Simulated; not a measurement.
# NbPO5 (P4/nmm): H_i (bond centre, by O), q = +1, part 2 of 2

How does the lattice of NbPO5 (P4/nmm) respond to H_i (bond centre, by O) at charge +1, and which states lie at the filling edge? The model is a cell of 84 host atoms with 1 H put in.

Plane-wave PAW DFT, PBEsol; relaxation and single points of a defect supercell at fixed charge in a uniform background.

So far: Starting point; Geometry, PBEsol.

### 2. Geometry, PBEsol (continued)

Level of this step: plane-wave PAW DFT, PBEsol; relaxation of all atoms of a defect supercell at fixed charge in a uniform background.

Relaxation path (22 of 33):

| step | energy less that of the first step (eV) | largest force component (eV/Å) |
| --- | --- | --- |
| 1 | 0.0000 | 73.0371 |
| 3 | -17.5520 | 7.2344 |
| 4 | -19.0744 | 4.4021 |
| 6 | -21.0510 | 3.5367 |
| 7 | -21.6181 | 2.3649 |
| 9 | -22.2025 | 0.8364 |
| 10 | -22.2005 | 1.1772 |
| 12 | -22.4006 | 0.8742 |
| 13 | -22.4581 | 0.8794 |
| 15 | -22.4841 | 0.8077 |
| 16 | -22.5796 | 0.1941 |
| 18 | -22.5807 | 0.1468 |
| 19 | -22.5866 | 0.0430 |
| 21 | -22.5874 | 0.0230 |
| 22 | -22.5878 | 0.0341 |
| 24 | -22.5893 | 0.0639 |
| 25 | -22.5901 | 0.0903 |
| 27 | -22.6008 | 0.1297 |
| 28 | -22.6033 | 0.0964 |
| 30 | -22.6056 | 0.0291 |
| 31 | -22.6057 | 0.0288 |
| 33 | -22.6058 | 0.0054 |

Relaxation steps 10, 15 were tried and not accepted.

The atoms that moved most (Å, from the sites as typed, ahead of the random displacement, the mean shift of all atoms taken out):

| atom | dx | dy | dz | length |
| --- | --- | --- | --- | --- |
| H85 | -0.708 | 1.117 | 0.907 | 1.604 |
| O41 | -0.184 | 0.275 | -0.082 | 0.341 |
| O55 | 0.051 | -0.257 | 0.014 | 0.262 |
| Nb3 | 0.017 | -0.033 | -0.244 | 0.247 |
| O51 | 0.165 | -0.036 | 0.008 | 0.169 |
| O37 | 0.147 | -0.016 | 0.063 | 0.161 |
| O47 | -0.012 | -0.134 | -0.065 | 0.149 |
| O9 | 0.109 | -0.027 | -0.094 | 0.147 |

The largest force component ends at 0.0054 eV/Å, within the tolerance of 0.01 eV/Å. The energy fell by 22.61 eV, counted from the randomly displaced start.

Neighbours of H85 at the end:

| atom | distance (Å) |
| --- | --- |
| O41 | 0.995 |
| O55 | 1.941 |
| O9 | 2.405 |
| Nb3 | 2.422 |
| O37 | 2.435 |
| P34 | 2.516 |
| O53 | 2.604 |
| O45 | 2.627 |
| O17 | 2.656 |

### 3. Levels and charges at this geometry

This run also reports how far each state near the gap is spread.

qp1.point/input.yaml reads:

```yaml
crystal:
  checkpoint: "../qp1.relax_smeared.run"
  host: checkpoint
total_charge: 1
basis:
  ecutwfc: 420
  xc_grid: 2
hamiltonian:
  xc: pbesol
kpoints:
  mp_grid: { grid: [1, 1, 1] }
scf:
  occupations: { method: fermi_dirac, width: 0.01 }
  max_iter: 80
output:
  forces: true
  eigenvalues: true
  charged_corrections:
    epsilon: [4.22, 4.22, 4.06]
    static_epsilon: [14.19, 14.19, 7.81]
    defect_position: [0.25, 0.25, 0.329359]
  eigenstates: { localisation: true }
  populations: true
  band_densities: [{ bands: [v1, v1] }, { bands: [c1, c1] }]
  write_density: true
  write_potential: true
  volumetric_format: npy
checkpoint:
  read: "../qp1.relax_smeared.run"
  write: "../qp1.point.run"
  compress: false
  write_wavefunctions: false
  write_every: 100000
```

The run is started by

```bash
$ dft run input.yaml --threads 4 --pin off --max-ram 7536MiB --backend cpu --events-out ev --progress --plain --runs-dir out
```

Numbers of over 12 decimals in the logs are rounded to 6 here.

The log of the run:

```text
[...]
crystal.checkpoint: the structure is that of <dir>, a `relax` run, at its step 33: its result, under pbesol at a charge of 1 e; 85 atoms read, 0 with a starting moment; crystal.structure_sha256 for this input is
[...]
Crystal: 85 atoms, lattice volume = 1016.170 Å³
Basis set: ecut = 420 eV, 19877 PW (Γ), exchange–correlation on 128×128×180 points (8 copies of the dense FFT grid, shifted against one another)
Bands: 373, of which v1, the nominal top of the filled ones, is band 288 counted from 1 (287 counted from 0)
Symmetry: 1 space group operations
[...]
k-points: 1
[...]
SCF iter   1: F=—  HF=-96558.677069 eV  |F-HF|=—  |Δ(HF+E_count)|=         —  Δρ=1.84e-6  dr2=3.41e-8  ethr=1.87e-11  ⟨swp⟩=4.0  Hψ=913  notcnv=0
[...]
SCF iter   2: F=-96558.677069 eV  HF=-96558.677069 eV  |F-HF|=4.92e-9  |Δ(HF+E_count)|=   7.97e-9  Δρ=1.14e-6  dr2=1.61e-8  ethr=5.92e-12  ⟨swp⟩=8.0  Hψ=1908  notcnv=0
SCF 1 converged in 2 iterations: F = -96558.677069 eV  dr2 = 1.61e-8
[...]
SCF converged after 2 iterations
Free energy (F): -96558.677069 eV
[...]
Internal energy: -96558.677069 eV  (E = F + TS)
E sigma→0 (E₀):  -96558.677069 eV
Fermi energy:    7.089820 eV
[...]
--- Forces (eV/Å), atoms counted from 1 ---
  atom   1  Nb     0.00057713    -0.00060666     0.00013309
  atom   2  Nb    -0.00047736     0.00034117    -0.00032267
  atom   3  Nb     0.00213147     0.00259543     0.00179071
  [... 5 atoms left out ...]
  atom   9  O      0.00160357    -0.00051262    -0.00045076
  [... 1 atom left out ...]
  atom  11  O     -0.00010439    -0.00101122    -0.00201562
  [... 1 atom left out ...]
  atom  13  O     -0.00107484    -0.00054840     0.00065541
  [... 3 atoms left out ...]
  atom  17  O     -0.00060169     0.00061079     0.00008347
  [... 1 atom left out ...]
  atom  19  O     -0.00132422    -0.00044399     0.00046603
  [... 11 atoms left out ...]
  atom  31  Nb     0.00381706    -0.00461746    -0.00086539
  [... 9 atoms left out ...]
  atom  41  O     -0.00162525     0.00239400     0.00006016
  [... 13 atoms left out ...]
  atom  55  O     -0.00329363    -0.00265198    -0.00048710
  [... 29 atoms left out ...]
  atom  85  H      0.00013962     0.00053154    -0.00136417
  max |Σ_I F_I| component: 3.42e-5 eV/Å
[...]
F Makov-Payne    = n/a  (the rows are of the electrons' constant alone; dft place-levels tells what screens the charge)
[...]
--- Band table (eV) ---
[...]
--- Löwdin populations: 85 sites ---
  site symbol       q [e]
     0     Nb     11.4256
     1     Nb     11.4252
     2     Nb     11.3647
  [... 5 atoms left out ...]
     8      O      6.6752
  [... 1 atom left out ...]
    10      O      6.6456
  [... 1 atom left out ...]
    12      O      6.5120
  [... 3 atoms left out ...]
    16      O      6.6702
  [... 1 atom left out ...]
    18      O      6.6535
  [... 11 atoms left out ...]
    30     Nb     11.4156
  [... 9 atoms left out ...]
    40      O      6.6249
  [... 13 atoms left out ...]
    54      O      6.7092
  [... 29 atoms left out ...]
    84      H      0.6169
  spilling = 0.010751 (of n_electrons = 576.000000)
--- Band densities, each state counted as filled ---
  window                                       electrons  max residual (eV)  cut levels
  bands: [v1, v1]                               2.000000             2.5e-9           0
  bands: [c1, c1]                               2.000000             2.4e-5           0
```

The job ended after 4.5 s (4 threads of Intel Xeon 6975P-C (Granite Rapids), shared host; peak memory 1.4 GiB).

From eigenstates.tsv, first k-point; energies on the run's zero. The participation number counts the atoms that a state is spread over, of 85; bands count from 0.

| spin | band | energy (eV) | occupation | participation | largest share on | share |
| --- | --- | --- | --- | --- | --- | --- |
| both | 282 | 5.374 | 2.00 | 33.7 | O24 | 0.07 |
| both | 283 | 5.376 | 2.00 | 35.3 | O27 | 0.05 |
| both | 284 | 5.409 | 2.00 | 35.2 | O44 | 0.07 |
| both | 285 | 5.419 | 2.00 | 29.0 | O44 | 0.08 |
| both | 286 | 5.425 | 2.00 | 34.8 | O56 | 0.05 |
| both | 287 | 5.611 | 2.00 | 40.7 | O68 | 0.04 |
| both | 288 | 8.569 | 0.00 | 4.4 | Nb3 | 0.44 |
| both | 289 | 8.672 | 0.00 | 5.5 | Nb3 | 0.37 |
| both | 290 | 8.817 | 0.00 | 9.8 | Nb3 | 0.27 |
| both | 291 | 8.937 | 0.00 | 14.3 | Nb29 | 0.17 |
| both | 292 | 8.975 | 0.00 | 12.3 | Nb3 | 0.18 |

Under PBEsol at the zone centre alone, the highest filled state is spread over 41 of 85 atoms, and the lowest empty one, 2.96 eV above it, is spread over 4 of 85 atoms.

Valence electrons by atom (Löwdin), nearest atoms first, with the excess over far atoms of the same element, which can also hold differences between inequivalent host sites (the log counts sites from 0):

| atom | distance from the centre (Å) | electrons | excess |
| --- | --- | --- | --- |
| O41 | 0.90 | 6.625 | -0.002 |
| Nb3 | 1.10 | 11.365 | -0.056 |
| H85 | 1.60 | 0.617 | - |
| O11 | 2.27 | 6.646 | 0.018 |
| O19 | 2.27 | 6.653 | 0.026 |
| O9 | 2.28 | 6.675 | 0.048 |
| O17 | 2.29 | 6.670 | 0.043 |
| O13 | 3.13 | 6.512 | -0.115 |

Smooth density of the highest filled band in the bc plane at fractional x = 0.250, through the centre, with atoms of Nb and O and H within 0.45 Å of it.

Ten steps, logarithmic in the rise over the least value, from '0' (0.01 × 1e-4 Å⁻³) to '9' (6.61 × 1e-4 Å⁻³), each cell a mean:
```
44431477323444210268620013
67654476356765420268721234
67753576256775421026632235
55531465224555431024421345
54200123323456654135413566
64114765433457776336535677
53115884322356665358724566
32002332000233332235511233
44320475123343201478620123
66543475345665310379832235
67643377235666421037743245
55420254213565431134421245
54210121003466643225412356
54322343642466655646444566
53222356962344445558624455
32111333541021123135433123
22210465111222000038974102
45433466234554223589973013
55533354234554333588410013
44321465113444322345310123
43211222001244542124301344
43100220001245654214323455
32001464101234543147513344
21000132001223321024300112
```
Columns run along b (9.1 Å), rows up along c (12.2 Å). Atoms in or near the plane, at fractional coordinates: Nb at (0.75, 0.07), Nb at (0.25, 0.24), O at (0.25, 0.07), O at (0.74, 0.26), Nb at (0.75, 0.41), Nb at (0.25, 0.60), O at (0.29, 0.40), O at (0.75, 0.60), Nb at (0.75, 0.74), Nb at (0.25, 0.92), O at (0.25, 0.74), O at (0.75, 0.93), H at (0.39, 0.40).

Smooth density of the lowest empty band in the bc plane at fractional x = 0.250, through the centre, with atoms of Nb and O and H within 0.45 Å of it.

Ten steps, logarithmic in the rise over the least value, from '0' (0.00 Å⁻³) to '9' (0.44 Å⁻³), each cell a mean:
```
00146756752000000000000000
00014666521000000000000000
00036767741000000000000000
00024525531000000000000000
00012210110000000000000000
00000121000000000000000000
00000121000000000000000000
00001111100000000000000000
00001123200000000000000000
00000112200000000000000000
00001212210000000000000000
00001220000000000000000000
00001233100000000000111000
00000256212100000111231000
00011134433200001321110000
01245532210000000110000000
01368967852000000000000000
00258989952000000000000000
00137989962000000000000000
00258869974100000000000000
00135524542000000000000000
00012331000000000000000000
00001230100000000000000000
00134532431000000000000000
```
Columns run along b (9.1 Å), rows up along c (12.2 Å). Atoms in or near the plane, at fractional coordinates: Nb at (0.75, 0.07), Nb at (0.25, 0.24), O at (0.25, 0.07), O at (0.74, 0.26), Nb at (0.75, 0.41), Nb at (0.25, 0.60), O at (0.29, 0.40), O at (0.75, 0.60), Nb at (0.75, 0.74), Nb at (0.25, 0.92), O at (0.25, 0.74), O at (0.75, 0.93), H at (0.39, 0.40).

Valence density in the bc plane at fractional x = 0.250, through the centre, with atoms of Nb and O and H within 0.45 Å of it. It is the smooth field of the valence electrons, not physical close to the nuclei.

Ten even steps from '0' (0.0 e/Å³) to '9' (6.6 e/Å³), each cell a mean:
```
00001344100000000024310000
00002677400000000159820000
00001465200000000024310000
00000011000000000000000000
00000111000000000012200000
00001486100000000157730000
00001486100000000267730000
00000122000000000023210000
00001455200000000024310000
00002677400000000159720000
00001355200000000024310000
00000000000000000000000000
00000000000000000012200000
00000036410000000267630000
00000159721000000267730000
00000013200000000023210000
00000122100000000024310000
00002676300000000159720000
00002677300000000024310000
00000232100000000000000000
00000111000000000012200000
00000376200000000157630000
00000487200000000267730000
00000122000000000023310000
```
Columns run along b (9.1 Å), rows up along c (12.2 Å). Atoms in or near the plane, at fractional coordinates: Nb at (0.75, 0.07), Nb at (0.25, 0.24), O at (0.25, 0.07), O at (0.74, 0.26), Nb at (0.75, 0.41), Nb at (0.25, 0.60), O at (0.29, 0.40), O at (0.75, 0.60), Nb at (0.75, 0.74), Nb at (0.25, 0.92), O at (0.25, 0.74), O at (0.75, 0.93), H at (0.39, 0.40).

From the caveats of place-levels on the PBEsol run of this state at the zone centre alone, each cut to its opening words:

- charge +1: it parts from the run at its places by a charge that spreads by about 3.3 Å along one vector (2.1 Å or more is wide), by its potential at epsilon [4.22, 4.22, [...]
- charge +1: its only k-point is the zone centre, where a defect's energies can be off by tenths of an eV or more
- charge +1: its displacements don't fall off away from the defect: farther atoms stand 0.063 Å off the host's places

### 4. Outcome

```json
{
  "charge": "+1",
  "total moment": "none, the run has no spin polarisation",
  "energy gained in the first finished relaxation of this state as set up": "22.61 eV, from the start as set up",
  "largest displacement from the places given at the start": "1.60 Å",
  "neighbours of H85": "O 0.99, O 1.94, O 2.40, Nb 2.42, O 2.44, P 2.52 Å",
  "highest filled state at the first k-point": "spread over 41 of 85 atoms",
  "lowest empty state at the first k-point": "2.96 eV above it, spread over 4 of 85 atoms"
}
```

In words: At charge +1 the cell relaxes by 22.61 eV from its start (a figure that depends in part on that start) in its first finished relaxation; after the last one (PBEsol) atoms stand up to 1.60 Å from the places given at the start; at the first k-point the highest filled state is spread over 41 of 85 atoms and the lowest empty one lies 2.96 eV above it. place-levels (PBEsol) holds charge +1 at 0 μB. The energy fell by 22.606 eV from the randomly displaced start; against the sites as typed, H85 ends farthest off, by 1.60 Å, once the mean shift is taken out. H85 ends 1.60 Å from where it was put, so the defect's name tells the start alone. Against a neutral run at the same places, place-levels reads the difference in charge as wide (3.32 Å where it is widest against the cell, wide from 2.12 Å); the carrier so read can be that of either run. Limits: sampling at the zone centre alone can move energies of charged and open-shell states by tenths of an eV or more in cells of this size; PBEsol makes the gap too small and tends to spread out bound carriers.

[Logs are printed without paths, hosts, clocks, repeated set-up lines and the standing remarks that a program may print on its own settings, such as how far it seeks lower states.]

[Hosts, paths, dates, database ids (printed as entryN), source tags and the programs' standing remarks are cut or masked in the printed files.]

[A defect's name tells the site on which it was built; relaxed atoms can leave that site.]

[For some hosts the program warned that the k-mesh of the response run may be too coarse for force constants and the static dielectric constant; such warnings are not shown here.]
